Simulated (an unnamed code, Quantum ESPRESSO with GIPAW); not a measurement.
# BPO4: working out the 17O quadrupolar coupling

A plane-wave PAW calculation (PBEsol, the unnamed code) gives this electric field gradient, in 10²¹ V/m² and Cartesian axes, at one O site of BPO4 (atom 10; bridging B-O-P, 137°; site symmetry 1):

```
     -3.2062       -5.5317        6.2746
     -5.5317        3.9229       -6.7115
      6.2746       -6.7115       -0.7167
```

17O has spin 5/2, Q = -0.02558 barn and |γ|/2π = 5.7742 MHz/T. The cell is the P3_121 form of a database entry, atoms relaxed, static and at 0 K. 

**Task.** Find C_Q, η_Q and ν_Q, and the shift and width of the central transition under fast MAS at 11.7 T and 16.4 T.

1. The tensor is symmetric and traceless. Its eigenvalues, ordered by size, are V_xx = -4.5219, V_yy = -8.3584 and V_zz = 12.8803.

2. η_Q = (V_xx − V_yy)/V_zz = 0.298.

3. C_Q = eQV_zz/h. One unit of 10²¹ V/m² with one barn gives 24.18 MHz, so C_Q = 24.18 × −0.02558 × 12.8803 = -7.967 MHz. A spectrum shows its size, not its sign.

4. ν_Q = 3C_Q/[2I(2I−1)] = 1.195 MHz in size, and P_Q = |C_Q|√(1 + η²/3) = 8.084 MHz.

5. The resonances lie at ν0 = 67.56 and 94.70 MHz, so ν_Q/ν0 is 0.018 at most and second order holds. The centre of gravity moves by δ_Q = −(3/40)(P_Q/ν0)² F × 10⁶ ppm, with F = [I(I+1) − 3/4]/[I²(2I−1)²] = 0.08: -85.9 ppm at 11.7 T and -43.7 ppm at 16.4 T.

6. Summing the second-order term over orientations gives a full width of 197 ppm (13 kHz) and 100 ppm (9.5 kHz). In ppm both fall as 1/B²: (11.7/16.4)² = 0.509. The spinning rate must pass the static width for this shape to show cleanly.

Run time: 1.9 s on 8 threads of Arm Neoverse V2, shared host (unnamed code, SCF and fields at the nuclei, PBEsol, BPO4, 18 atoms, k-mesh 5×5×2, cutoff 420 eV).

[Banner, clock, file and message-heading lines were taken out of the pw.x and gipaw.x logs.]

[Logs are printed without paths, hosts, clocks, repeated set-up lines and the standing remarks that a program may print on its own settings, such as how far it seeks lower states.]

[Hosts, paths, dates, database ids (printed as entryN), source tags and the programs' standing remarks are cut or masked in the printed files.]

[This study's Quantum ESPRESSO runs used a patched development version (8.0dev).]
